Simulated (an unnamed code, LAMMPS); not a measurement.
# Amorphous 28Y2O3-72Al2O3 (mol %) (90 atoms): from LDA to hybrid functionals

Wanted: a ladder of functionals for amorphous 28Y2O3-72Al2O3 (mol %) (90 atoms) at one geometry.

Method: Kohn-Sham DFT, PBE, PAW (set soft_2), plane waves, in the unnamed code.

## Step 1: Set-up

The cell holds 90 atoms: 10 Y, 26 Al and 54 O. Cell: a = 10.295 Å, b = 10.295 Å, c = 10.295 Å, α = 90.0°, β = 90.0°, γ = 90.0°. 90 atoms (10 Er, 26 Al, 54 O) placed at random at 4.86 g/cm³, melted at 5000 K for 10 ps at fixed volume with the Morse and Coulomb pair potential with partial charges (Pedone, Malavasi, Menziani, Cormack and Segre, J. Phys. Chem. B 110, 11780 (2006)). Quenched from 5000 K to 300 K at 20 K/ps and fixed volume, held 10 ps at zero pressure, then minimised at fixed cell. Then Er was replaced by Y and the cell scaled by 1.009 (the potential has no terms for the new elements, so the cell is a start for a DFT relaxation).

Structure file:

```
Y Al O
1.0
    10.29549    0.00000    0.00000
     0.00000   10.29549    0.00000
     0.00000    0.00000   10.29549
Y Al O
10 26 54
Direct
  0.13798 0.41300 0.54164
  0.15130 0.24646 0.25677
  0.11825 0.79796 0.93170
  0.73862 0.70107 0.18188
  0.43655 0.72244 0.93384
  0.28188 0.37877 0.93327
  0.64368 0.15895 0.88786
  0.39030 0.94613 0.12613
  0.14437 0.61051 0.20472
  0.83127 0.99932 0.13627
  0.86524 0.34644 0.72862
  0.75074 0.80377 0.84530
  0.16723 0.07314 0.87622
  0.30101 0.59048 0.68055
  0.69660 0.21077 0.41865
  0.91038 0.02874 0.72260
  0.61720 0.95888 0.63366
  0.95525 0.26676 0.99456
  0.40461 0.16416 0.73869
  0.59292 0.46091 0.05382
  0.43152 0.23368 0.45878
  0.88174 0.56005 0.93741
  0.36626 0.91488 0.48271
  0.64926 0.51179 0.39152
  0.10019 0.94432 0.23898
  0.95100 0.13472 0.45570
  0.19635 0.07470 0.57437
  0.90406 0.39368 0.30092
  0.59343 0.18242 0.16904
  0.37959 0.43914 0.27296
  0.45382 0.71347 0.28627
  0.86422 0.61415 0.62904
  0.11283 0.76078 0.49080
  0.57394 0.41348 0.63830
  0.84145 0.85658 0.47192
  0.57898 0.69954 0.60459
  0.70600 0.56110 0.58472
  0.31528 0.35040 0.40637
  0.23168 0.05122 0.22531
  0.42558 0.22992 0.89091
  0.04440 0.96814 0.80312
  0.26694 0.69767 0.80346
  0.63304 0.30073 0.05873
  0.46924 0.83736 0.58396
  0.28103 0.96782 0.93883
  0.71146 0.82130 0.57198
  0.58002 0.66408 0.39087
  0.45442 0.28432 0.62762
  0.11849 0.21532 0.95987
  0.19796 0.63033 0.55056
  0.86096 0.27632 0.42783
  0.19429 0.90828 0.53410
  0.86244 0.67002 0.79666
  0.95740 0.31635 0.15769
  0.91438 0.39814 0.88905
  0.03371 0.92319 0.08874
  0.10079 0.79432 0.32246
  0.92064 0.99372 0.54471
  0.79424 0.51919 0.30448
  0.46049 0.50976 0.96229
  0.33626 0.59863 0.30658
  0.91975 0.19355 0.69971
  0.26655 0.39923 0.14908
  0.94257 0.46384 0.63230
  0.57626 0.04413 0.07407
  0.81086 0.85534 0.30935
  0.01216 0.61686 0.02843
  0.53045 0.74909 0.13503
  0.65629 0.08567 0.51909
  0.69287 0.33845 0.73934
  0.54170 0.47176 0.22724
  0.61225 0.35962 0.45905
  0.48673 0.20540 0.29583
  0.10939 0.19257 0.49187
  0.23345 0.44062 0.73429
  0.76464 0.96176 0.77069
  0.73440 0.55160 0.02232
  0.78122 0.82501 0.00705
  0.46594 0.55857 0.63714
  0.27080 0.74586 0.08521
  0.23725 0.12706 0.72621
  0.94728 0.72852 0.53265
  0.60188 0.74225 0.79494
  0.05888 0.45283 0.34121
  0.36002 0.08457 0.50577
  0.52261 0.04588 0.74134
  0.84784 0.14239 0.97075
  0.72829 0.14974 0.26430
  0.99407 0.06811 0.30399
  0.40075 0.86564 0.33118
```

What the set-up can't give: The quench rate of 20 K/ps is many orders above laboratory rates, so the cell is likely richer in defects and strain than a real sample. The starting topology of bonds comes from the classical model, and needn't be the one that DFT or experiment would give. The Brillouin zone is sampled at Γ only, in a cell whose shortest periodic width is 10 Å.

## Step 2: The classical run that made the cell

A classical potential makes the cell.

This step: classical MD, Morse and Coulomb pair potential with partial charges (Pedone, Malavasi, Menziani, Cormack and Segre, J. Phys. Chem. B 110, 11780 (2006)) (LAMMPS 22 Jul 2025 - Update 4).

Contents of in.lmp:

```
# melt-quench of Er10Al26O54
units metal
atom_style charge
boundary p p p
region box block 0 10.3462 0 10.3462 0 10.3462
create_box 3 box
mass 1 167.2590   # Er
mass 2 26.9815   # Al
mass 3 15.9990   # O
create_atoms 1 random 10 824671 NULL overlap 1.5 maxtry 2000
create_atoms 2 random 26 824678 NULL overlap 1.5 maxtry 2000
create_atoms 3 random 54 824685 NULL overlap 1.5 maxtry 2000
pair_style hybrid/overlay pedone 5.5 coul/long 8.0
pair_coeff * * coul/long
pair_coeff 1 3 pedone 0.040448 2.294078 2.837722 3   # Er-O
pair_coeff 2 3 pedone 0.361581 1.900442 2.164818 0.9   # Al-O
pair_coeff 3 3 pedone 0.042395 1.379316 3.618701 22   # O-O
set type 1 charge 1.8
set type 2 charge 1.8
set type 3 charge -1.2
kspace_style pppm 1.0e-4
neigh_modify delay 0 every 1 check yes
thermo_style custom step time temp pe press density
thermo_modify norm yes
timestep 0.002
thermo 100
min_style cg
minimize 1e-4 1e-4 200 2000
reset_timestep 0
velocity all create 5000 824672 mom yes dist gaussian
fix lim all nve/limit 0.05
fix lan all langevin 5000 5000 0.2 824673 zero yes
thermo 500
run 1000 post no
# [... 10 lines left out ...]
thermo 1666
fix md all npt temp 300 300 0.2 iso 0 0 2
run 5000 post no
unfix md
thermo 100
min_style cg
minimize 0 1e-3 2000 20000
write_dump all custom glass.dump id type xs ys zs modify sort id
```

On the command line:

```sh
$ lmp -in in.lmp -log none -nocite
```

Numbers of over 12 decimals in the logs are rounded to 6 here.

The program printed:

```text
LAMMPS (22 Jul 2025 - Update 4)
Created orthogonal box = (0 0 0) to (10.3462 10.3462 10.3462)
Created 10 atoms
Created 26 atoms
Created 54 atoms
PPPM initialization ...
  G vector (1/distance) = 0.38716159
  grid = 12 12 12
  estimated relative force accuracy = 4.1952897e-05
   Step          Time           Temp          PotEng         Press         Density
         0   0              0              0.34474803     1001497.9      4.8550161
        83   0.166          0             -12.6819       -28214.331      4.8550161
Minimization stats:
  Stopping criterion = energy tolerance
[... 37 lines left out ...]
    128282   256.564        314.65369     -12.765536      11641.423      5.0885548
    128500   257            296.02419     -12.767426     -3454.8597      5.0613497
   Step          Time           Temp          PotEng         Press         Density
    128500   257            296.02419     -12.767428     -3456.2163      5.0613497
    128512   257.024        296.02419     -12.805065     -6650.5714      5.0613497
Minimization stats:
  Stopping criterion = linesearch alpha is zero
  Energy initial, next-to-last, final =
     -12.7674276905853  -12.8050646219702  -12.8050646219702
  Force two-norm initial, final = 11.658069 0.56577445
  Iterations, force evaluations = 12 57
```

## Step 3: Plane-wave single point

This run is the reference for what follows, at a cutoff of 420 eV.

Contents of input.yaml:

```yaml
crystal:
  lattice:
    - [10.29549, 0.0, 0.0]
    - [0.0, 10.29549, 0.0]
    - [0.0, 0.0, 10.29549]
  atoms:
    - { symbol: "Y", position: [0.13798, 0.413, 0.54164] }
    - { symbol: "Y", position: [0.1513, 0.24646, 0.25677] }
    - { symbol: "Y", position: [0.11825, 0.79796, 0.9317] }
    - { symbol: "Y", position: [0.73862, 0.70107, 0.18188] }
    [... 80 atom lines left out ...]
    - { symbol: O, position: [0.36002, 0.08457, 0.50577] }
    - { symbol: O, position: [0.52261, 0.04588, 0.74134] }
    - { symbol: O, position: [0.84784, 0.14239, 0.97075] }
    - { symbol: O, position: [0.72829, 0.14974, 0.2643] }
    - { symbol: O, position: [0.99407, 0.06811, 0.30399] }
    - { symbol: O, position: [0.40075, 0.86564, 0.33118] }
kpoints:
  mp_grid: { grid: [1, 1, 1] }
hamiltonian:
  xc: pbe
scf:
  occupations: { method: gaussian, width: 0.05 }
output:
  forces: true
  stress: true
  populations: true
  dos:
    method: { smearing: { sigma: 0.08 } }
    de: 0.1
    projected: { site_lists: { Al: [Al], O: [O], "Y": ["Y"] } }
  eigenvalues: true
  write_density: true
  write_potential: true
  volumetric_format: npy
```

On the command line:

```sh
$ dft run input.yaml --threads 4 --pin off --max-ram 8192MiB --backend cpu --events-out ev --progress --plain --runs-dir out
```

The program printed:

```text
Engine: dft, x86_64-unknown-linux-gnu
Pseudopotentials: kind: paw
Pseudopotential: Y, paw, valence charge 11, recommended cutoff 420 eV (normal), Y.paw
Pseudopotential: Al, paw, valence charge 3, recommended cutoff 420 eV (normal), Al.paw
Pseudopotential: O, paw, valence charge 6, recommended cutoff 420 eV (normal), O.paw
[... 5 lines on functional and potentials left out ...]
Crystal: 90 atoms, lattice volume = 1091.292 Å³
Basis set: ecut = 420 eV, 21247 PW (Γ), exchange–correlation on 144×144×144 points (8 copies of the dense FFT grid, shifted against one another)
Bands: 346, of which v1, the nominal top of the filled ones, is band 256 counted from 1 (255 counted from 0)
Symmetry: 1 space group operations
Space group: P1 (ITA 1), of the structure as read, at distance tolerance 1.0e-4 Å
k-points: 1
[... 7 lines on functional and potentials left out ...]
Initial density: superposition of atomic densities (neutral atoms: chi_scale 0, normalization atom), corrected by the library's trained network
Initial wavefunctions: pseudopotential atomic-orbital guess
Functional: x = pbe(κ = 0.804, μ = 0.219515), c = pbe(β = 0.066725)
SCF iter   1: F=—  HF=-83240.743993 eV  |F-HF|=—  |Δ(HF+E_count)|=         —  Δρ=2.47e-3  dr2=7.38e-2  ethr=1.77e-3  ⟨swp⟩=6.0  Hψ=1446  notcnv=0  defer=15
preconditioner: auto → Resta (q_TF=auto, 2.405 Å⁻¹)  ε∞=3.6  [insulator: Δε(μ)=3.737 eV  Ē_g=15.376 eV  σ=0.050 eV  W_gap=1.00  n_scr=250 (ndim 8)  ℏωp=24.9 eV  f_vac=0.032  D(μ)=0.00/eV (n_scr^D=0)  ε∞_Penn≈3.6]
SCF iter   2: F=—  HF=-83240.743976 eV  |F-HF|=—  |Δ(HF+E_count)|=   1.70e-5  Δρ=1.30e-3  dr2=1.66e-2  ethr=1.44e-5  ⟨swp⟩=2.0  Hψ=614  notcnv=0  defer=70
SCF iter   3: F=—  HF=-83240.746094 eV  |F-HF|=—  |Δ(HF+E_count)|=   2.12e-3  Δρ=5.71e-4  dr2=5.02e-3  ethr=3.24e-6  ⟨swp⟩=2.0  Hψ=430  notcnv=0  defer=70
SCF iter   4: F=—  HF=-83240.746633 eV  |F-HF|=—  |Δ(HF+E_count)|=   5.39e-4  Δρ=1.54e-4  dr2=2.81e-4  ethr=9.81e-7  ⟨swp⟩=2.0  Hψ=438  notcnv=0  defer=70
SCF iter   5: F=—  HF=-83240.746721 eV  |F-HF|=—  |Δ(HF+E_count)|=   8.75e-5  Δρ=1.13e-4  dr2=1.15e-4  ethr=5.48e-8  ⟨swp⟩=2.0  Hψ=477  notcnv=0  defer=70
SCF iter   6: F=—  HF=-83240.746699 eV  |F-HF|=—  |Δ(HF+E_count)|=   2.19e-5  Δρ=2.69e-5  dr2=7.80e-6  ethr=2.24e-8  ⟨swp⟩=2.0  Hψ=477  notcnv=0  defer=70
SCF iter   7: F=—  HF=-83240.748887 eV  |F-HF|=—  |Δ(HF+E_count)|=   2.19e-3  Δρ=1.62e-5  dr2=2.41e-6  ethr=1.52e-9  ⟨swp⟩=2.0  Hψ=598  notcnv=0  defer=84
SCF iter   8: F=—  HF=-83240.748888 eV  |F-HF|=—  |Δ(HF+E_count)|=   5.01e-7  Δρ=6.20e-6  dr2=3.70e-7  ethr=4.70e-10  ⟨swp⟩=2.0  Hψ=468  notcnv=0  defer=84
SCF iter   9: F=-83240.748888 eV  HF=-83240.748888 eV  |F-HF|=1.54e-9  |Δ(HF+E_count)|=   2.62e-7  Δρ=2.35e-6  dr2=5.91e-8  ethr=1.95e-11  ⟨swp⟩=18.0  Hψ=2798  notcnv=0
SCF 1 converged in 9 iterations: F = -83240.748888 eV  dr2 = 5.91e-8
  greatest PAW one-centre occupation: 0.994 electrons in one spin orbital (limit 2), on the Y atom at site 0 (counted from 0), in its partial waves of l = 0
SCF converged after 9 iterations
Free energy (F): -83240.748888 eV
Harris-Foulkes:  -83240.748888 eV  (|F-HF|=1.54e-9)
Internal energy: -83240.748888 eV  (E = F + TS)
E sigma→0 (E₀):  -83240.748888 eV
Fermi energy:    8.111208 eV
--- Per-component energies (eV) ---
  E_band       = -1595.914162
  E_kinetic    = 13338.577063
  E_local      = -28197.974090  (includes V_loc(G=0)·N_el)
  E_nonlocal   = 3347.148494
  E_hartree    = 10218.149946
  E_xc         = -6826.779588
  E_vxc        = -7925.831275  (∫ρ·V_xc dr)
  E_paw        = -48976.739814  (= ΣΔE_a)
  E_vpaw       = -2594.262063  (= ΣTr[D̂ρ^β])
  E_aug_tail   = 0.135407  (compensation charges beyond the density's cutoff)
  E_ewald      = -26143.266306
  E_smearing   = -0.000000  (= −TS)
  E_closure    = -0.000000  (closes the sum)
  Σ components = -83240.748888   (vs F -83240.748888, Δ=0.00e0)
--- Forces (eV/Å), atoms counted from 1 ---
  atom   1  Y     -0.38174194     0.14700654     0.67091068
  atom   2  Y      0.39226901    -0.89679833    -0.64437870
  atom   3  Y     -0.12929270     0.01775585     0.41345966
  atom   4  Y     -0.53172646     0.14069397    -0.04567587
  atom   5  Y      0.30996049    -1.62386579    -0.61652579
  atom   6  Y      1.09669451    -0.32958073    -0.56812084
  atom   7  Y      0.19634426     0.19478071    -0.02013197
  atom   8  Y     -0.71746440     1.19149850     0.44958747
  atom   9  Y      0.42784052     0.49599955    -0.30850120
  atom  10  Y      0.45856246     0.61080553    -0.01743910
  atom  11  Al    -0.67340825     0.02767528     0.22124419
  atom  12  Al     0.06253439    -0.23507142    -0.39234213
  atom  13  Al    -0.59006806     0.09223005    -0.14653661
  atom  14  Al     0.07036818    -0.07070886     0.41786054
[...]
atom  89  O     -0.24902199     0.04560152    -0.53973730
  atom  90  O     -0.20711924     0.20799397    -1.22127748
  max |Σ_I F_I| component: 6.83e-5 eV/Å
--- Stress (GPa, compression-positive) ---
        6.016786      -0.281762       0.489401
       -0.281758       4.973787       1.148171
        0.489387       1.148170       3.894957
  P = ⅓ Tr σ = 4.9618 GPa (49.618 kbar)
--- Band table (eV) ---
  k-point 0: bands = ["-34.6550", "-34.5202", "-34.3212", "-34.1519", [... 330 levels ...], "15.3544", "15.4360", "15.5248", "15.5480", "15.5997", "15.6176", "15.7345", "15.7552", "15.8601", "15.9317", "15.9381", "16.0035"]
--- Löwdin populations: 90 sites ---
  site symbol       q [e]
     0      Y      9.6498
     1      Y      9.6903
     2      Y      9.7245
[...]
89      O      6.8314
  spilling = 0.006668 (of n_electrons = 512.000000)
```

Elapsed: 12 s, on 4 threads of AMD EPYC 7R43, shared host; peak memory 1.4 GiB; 44 s of CPU time.

Numbers from this run:

- free energy: -83240.7489 eV
- free energy per atom: -924.8972 eV/atom
- SCF cycles: 9
- pressure: 4.962 GPa
- r.m.s. force component: 0.5006 eV/Å
- longest force: 1.764 eV/Å
- Fermi energy: 8.111 eV
- gap (highest filled to lowest empty level): 3.753 eV
- spilling of the projection: 0.006668

The r.m.s. force component of 0.50 eV/Å and the pressure of 5.0 GPa set the scale for the differences below.

[end of part 1 of 3]

[Logs are printed without paths, hosts, clocks, repeated set-up lines and the standing remarks that a program may print on its own settings, such as how far it seeks lower states.]

[Hosts, paths, dates, database ids (printed as entryN), source tags and the programs' standing remarks are cut or masked in the printed files.]
